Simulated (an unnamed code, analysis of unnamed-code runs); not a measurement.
## Si (Fd-3m):N_Si, energy along the line between two charge states (0/−1)

How strongly does a change of charge at N_Si couple to the lattice of Si (Fd-3m)? We take a cell of 216 host atoms with 1 Si taken out and 1 N put in, with the states relaxed beforehand.

Method: plane-wave PAW DFT, r2SCAN; two charge states of a defect supercell on the line between their minima, with what follows for optical transitions and capture, in the unnamed code.

Most raw output is cut from this account.

### 1. The starting structure

The cell holds 216 atoms: 215 Si and 1 N. Its edges and angles: a = 16.333 Å, b = 16.333 Å, c = 16.333 Å, α = 90.0°, β = 90.0°, γ = 90.0°. It derives from Si (space group Fd-3m). Nearest the centre at fractional (0.417, 0.417, 0.417): N109 at 0.00 Å, Si106 at 2.03 Å, Si107 at 2.03 Å, Si108 at 2.03 Å, Si105 at 2.03 Å, Si110 at 3.73 Å, Si111 at 3.73 Å, Si112 at 3.73 Å. The cell carries charge −1.

Known beforehand: the electronic dielectric constant, 13.32, and the static one, 13.32, computed on the host (DFPT, PBEsol, on the r2SCAN cell), and a cell off the functional's own equilibrium shifts the ionic part.

The cell's shortest repeat is 16.3 Å.

Found beforehand by place-levels on the two relaxed states: the level (0/−1) lies 0.59 eV above the valence top of a gap of 0.77 eV (r2SCAN).

### 2. Charge −1 at its own minimum

This point is the zero of the line: the relaxed structure of the state that holds the electron.

Contents of cc0.qm1.l0/input.yaml:

```yaml
crystal:
  lattice:
    - [16.33273869, 0.0, 0.0]
    - [0.0, 16.33273869, 0.0]
    - [0.0, 0.0, 16.33273869]
  atoms:
    - { symbol: Si, position: [7.827244e-05, 0.00010696967, 3.790615e-05] }
    - { symbol: Si, position: [0.00040117897, 0.16708878437, 0.16702929001] }
    - { symbol: Si, position: [0.1670737404, 0.0004279582, 0.16702921094] }
    - { symbol: Si, position: [0.16707261288, 0.16708947961, 0.00036346147] }
    - { symbol: Si, position: [0.08352944306, 0.08354601846, 0.08347891076] }
    - { symbol: Si, position: [0.08431214116, 0.25042694174, 0.25037057309] }
    - { symbol: Si, position: [0.25040897944, 0.08432976828, 0.25036785198] }
    - { symbol: Si, position: [0.25040426912, 0.25043037257, 0.08427013187] }
    - { symbol: Si, position: [0.00070458788, 0.00072955962, 0.33360185488] }
    - { symbol: Si, position: [0.00024433519, 0.16697108561, 0.49979599248] }
    - { symbol: Si, position: [0.16693720087, 0.00026641116, 0.49979196352] }
    - { symbol: Si, position: [0.16973763469, 0.169749069, 0.33378377534] }
    - { symbol: Si, position: [0.08492398208, 0.0849527825, 0.41641825218] }
    - { symbol: Si, position: [0.08377520812, 0.25027110433, 0.58297318448] }
    - { symbol: Si, position: [0.25025030767, 0.08380122773, 0.58296071844] }
    - { symbol: Si, position: [0.25502978248, 0.25505209262, 0.41616719616] }
    - { symbol: Si, position: [-2.843893e-05, -2.62353e-06, 0.66629806556] }
    - { symbol: Si, position: [-2.316948e-05, 0.16692431726, 0.83324141955] }
    - { symbol: Si, position: [0.16690878307, -6.26689e-06, 0.8332346031] }
    - { symbol: Si, position: [0.16674090907, 0.16676360436, 0.66647629401] }
    - { symbol: Si, position: [0.08336392904, 0.08338643391, 0.74984469367] }
    - { symbol: Si, position: [0.08356698543, 0.25033396046, 0.91668696881] }
    - { symbol: Si, position: [0.25031102357, 0.08359183808, 0.91668280153] }
    - { symbol: Si, position: [0.25024874206, 0.25026613948, 0.74944616872] }
    - { symbol: Si, position: [0.00070614388, 0.33367262689, 0.00066928078] }
    - { symbol: Si, position: [0.00023776589, 0.49985693792, 0.16690603367] }
    - { symbol: Si, position: [0.16972657482, 0.33385088804, 0.16969134906] }
    - { symbol: Si, position: [0.16694387553, 0.4998598924, 0.00020299251] }
    - { symbol: Si, position: [0.08492565029, 0.41649912148, 0.08489046239] }
    - { symbol: Si, position: [0.08377760935, 0.58303776543, 0.25019484411] }
[... 78 lines left out ...]
    - { symbol: "N", position: [0.41663967042, 0.41660771967, 0.41657942546] }
[... 101 lines left out ...]
    - { symbol: Si, position: [0.83327344688, 0.66637287469, 0.8332332831] }
    - { symbol: Si, position: [0.83327854043, 0.83330710643, 0.6663042126] }
    - { symbol: Si, position: [0.74988773393, 0.7499206744, 0.74985206834] }
    - { symbol: Si, position: [0.74981036683, 0.91665452319, 0.91658670575] }
    - { symbol: Si, position: [0.91663065821, 0.74983330898, 0.91658047251] }
    - { symbol: Si, position: [0.91662691025, 0.91665031105, 0.74976544973] }
  host:
    repeats: [3, 3, 3]
    atoms:
      - { symbol: Si, position: [0.0, 0.0, 0.0] }
      - { symbol: Si, position: [0.0, 0.5, 0.5] }
      # ... 6 more atoms of the perfect host
total_charge: -1
basis:
  ecutwfc: 500
  xc_grid: 2
hamiltonian:
  xc: r2scan
kpoints:
  mp_grid: { grid: [1, 1, 1] }
scf:
  occupations: { method: fermi_dirac, width: 0.01 }
  max_iter: 60
output:
  forces: true
  charged_corrections:
    epsilon: 13.32
    static_epsilon: 13.32
    defect_position: [0.416667, 0.416667, 0.416667]
  eigenvalues: true
checkpoint:
  read: "../qm1.relax_smeared.run"
  write: "../cc0.qm1.l0.run"
  compress: false
  write_wavefunctions: false
  write_every: 100000
```

Launch:

```bash
> dft run input.yaml --threads 12 --pin off --max-ram 56524MiB --backend cuda --events-out ev --progress --plain --runs-dir out
```

It took 2.8 s on 1 × NVIDIA GB200 with 12 threads of Arm Neoverse V2, shared host; peak memory 2.6 GiB; 5.9 s of CPU time.

### 3. Points between and beyond the minima

To see how much energy the lattice takes up, both states are solved on one line of structures that joins their minima and runs past them.

Structures on the straight line R(λ) = R₀ + λ (R₁ − R₀), with the centre of mass held: λ = 0 is the minimum of charge −1, λ = 1 that of charge 0. Each run starts from a saved state.

One of them, charge 0, moment 1, at λ = -0.4:

The input cc0.q0_M1.lm0.4/input.yaml repeats cc0.qm1.l0/input.yaml but for the atoms, which stand at λ = -0.4, and these sections:

```yaml
magnetization:
  spin_polarized: true
  initial_magnetization: 1
  spin_locking: { lock_magnetization: hard }
output:
  forces: true
  charged_corrections:
    epsilon: 13.32
    static_epsilon: 13.32
    defect_position: [0.416667, 0.416667, 0.416667]
checkpoint:
  read: "../q0_M1.relax_smeared.run"
  write: "../cc0.q0_M1.lm0.4.run"
  compress: false
  write_wavefunctions: false
  write_every: 100000
```

Left out against it: total_charge.

Wall time 6.7 s (1 × NVIDIA GB200 with 12 threads); peak memory 2.8 GiB.

One of them, charge −1, at λ = -0.4:

The input cc0.qm1.lm0.4/input.yaml has the atoms of cc0.q0_M1.lm0.4/input.yaml; these sections differ:

```yaml
total_charge: -1
checkpoint:
  read: "../qm1.relax_smeared.run"
  write: "../cc0.qm1.lm0.4.run"
  compress: false
  write_wavefunctions: false
  write_every: 100000
```

Left out against it: magnetization.

Wall time 4.2 s (1 × NVIDIA GB200 with 12 threads); peak memory 2.1 GiB.

All points, each state counted from its own lowest energy (eV):

| λ | Q (amu½ Å) | charge 0, moment 1 | charge −1 |
| --- | --- | --- | --- |
| -0.4 | -0.175 | 0.0484 | 0.0038 |
| 0 | 0.000 | 0.0246 | 0.0000 |
| 0.5 | 0.219 | 0.0061 | 0.0062 |
| 1 | 0.439 | 0.0000 | 0.0244 |
| 1.4 | 0.614 | 0.0039 | 0.0475 |

The 10 points took 53 s together, 4.3 s each at the median.

On a common scale the upper curve is charge 0 with an electron at the conduction bottom, so its minimum is set 0.18 eV (gap less level) over that of charge −1.

### 4. The curves put together

Each curve is fitted by a parabola E = ½ Ω² Q² through its own minimum; ħΩ is the phonon energy of the one effective mode and S = relaxation energy / ħΩ its Huang–Rhys factor.

ΔQ = 0.439 amu½ Å, ΔR = 0.083 Å, so the mode's mass is 28.1 amu.

| state | ħΩ (meV) | relaxation energy (eV) | S | largest miss of the parabola (meV) |
| --- | --- | --- | --- | --- |
| charge 0, moment 1 | 32.7 | 0.025 | 0.75 | 0.1 |
| charge −1 | 32.5 | 0.024 | 0.75 | 0.1 |

Move from the lower to the upper state's minimum by atom:

| atom | x (Å) | y (Å) | z (Å) | size |
| --- | --- | --- | --- | --- |
| Si86 | -0.0160 | -0.0060 | 0.0050 | 0.0178 |
| Si40 | -0.0050 | 0.0060 | -0.0150 | 0.0169 |
| Si110 | 0.0160 | 0.0050 | 0.0050 | 0.0175 |
| Si88 | 0.0050 | -0.0050 | -0.0160 | 0.0175 |
| Si39 | -0.0050 | -0.0160 | 0.0050 | 0.0175 |
| Si112 | 0.0060 | 0.0060 | 0.0150 | 0.0172 |
| Si102 | -0.0150 | 0.0050 | -0.0050 | 0.0166 |
| Si31 | -0.0060 | 0.0150 | -0.0060 | 0.0172 |
| Si16 | -0.0060 | -0.0060 | 0.0150 | 0.0172 |
| Si103 | 0.0050 | -0.0150 | -0.0050 | 0.0166 |
| Si78 | 0.0150 | -0.0060 | -0.0060 | 0.0172 |
| Si111 | 0.0050 | 0.0150 | 0.0050 | 0.0166 |

### 5. Vertical changes of charge, corrected

In an optical transition the ions can't follow, so only the electrons screen the change of charge; place-levels corrects the end points with that in mind.

Contents of cc0.vertical.yaml:

```yaml
host:
  run: host.point.run
states: [q0_M1.point.run, qm1.point.run, qm1_M2.point.run]
geometry_from:
  q0_M1.point.run: q0_M1.relax_smeared.run
  qm1.point.run: qm1.relax_smeared.run
  qm1_M2.point.run: qm1_M2.relax_smeared.run
  cc0.q0_M1.l1.run: q0_M1.relax_smeared.run
  cc0.qm1.l0.run: qm1.relax_smeared.run
chemical_potentials:
  Si:
    energy: -639.066011
    dataset: "<sha256 of the dataset>"
  "N":
    energy: -384.812052
    dataset: "<sha256 of the dataset>"
epsilon: 13.32
static_epsilon: 13.32
vertical:
  - { from: cc0.q0_M1.l1.run, to: cc0.qm1.l1.run, alignment: { sites: { defect_position: [0.416667, 0.416667, 0.416667] } } }
  - { from: cc0.qm1.l0.run, to: cc0.q0_M1.l0.run, alignment: { sites: { defect_position: [0.416667, 0.416667, 0.416667] } } }
```

Launch:

```bash
> dft place-levels cc0.vertical.yaml -- --threads 12 --pin off --max-ram 56524MiB --backend cuda --max-vram 157GiB
```

Elapsed: 1 s, on 12 threads.

Vertical changes of charge, corrected (eV). The first two columns give the cost with the electron taken from or given to that edge; the vertical level is the first column, with its sign turned where an electron leaves. One-particle levels count from the valence top, with their correction in brackets; a star marks one that the program finds not clear of the host's bands.

| charges | cost, electron at the valence top | cost, electron at the conduction bottom | correction | one-particle level, first charge | second charge |
| --- | --- | --- | --- | --- | --- |
| 0 to −1 | 0.61 | -0.15 | 0.10 | 0.53 (+0.02) | 0.70 (+0.19) |
| −1 to 0 | -0.56 | 0.20 | -0.10 | 0.65 (+0.19) | 0.47 (+0.02) |

### 6. What came out

```yaml
level_0_minus_1_above_the_valence_top: 0.59 eV
delta_q: 0.44 amu½ Å
relaxation_energy_of_charge_0: 0.02 eV
relaxation_energy_of_charge_minus_1: 0.02 eV
effective_phonon_of_charge_minus_1: 32 meV
huang_rhys_factor_of_charge_minus_1: 0.8
vertical_level_0_to_minus_1: 0.61 eV above the valence top
vertical_level_minus_1_to_0: 0.56 eV above the valence top
```

In words: A change of charge 0/−1 moves the atoms by ΔQ = 0.44 amu½ Å and the cell's lattice takes up 0.02 eV (charge 0) and 0.02 eV (charge −1). From the lower to the upper state's minimum the largest moves are about 0.02 Å, by 12 Si atoms at least, 3.7 Å from the defect's centre. From the cell's curves alone, an electron falling from the conduction bottom emits at 0.15 eV, and lifting it back takes 0.20 eV. For 0 to −1, the corrected one-particle levels (0.53 and 0.70 eV) miss the vertical level from total energies (0.61 eV) by up to 0.09 eV, so the generalised Koopmans condition holds within the error of the corrections. For −1 to 0, the corrected one-particle levels (0.65 and 0.47 eV) miss the vertical level from total energies (0.56 eV) by up to 0.09 eV, so the generalised Koopmans condition holds within the error of the corrections. The runs told in this session's steps took 55 s of wall time together, on 12 threads and a GPU. Limits: r2SCAN makes the gap too small and tends to spread out bound carriers.

[Logs are printed without paths, hosts, clocks, repeated set-up lines and the standing remarks that a program may print on its own settings, such as how far it seeks lower states.]

[Hosts, paths, dates, database ids (printed as entryN), source tags and the programs' standing remarks are cut or masked in the printed files.]

[For some hosts the program warned that the k-mesh of the response run may be too coarse for force constants and the static dielectric constant; such warnings are not shown here.]
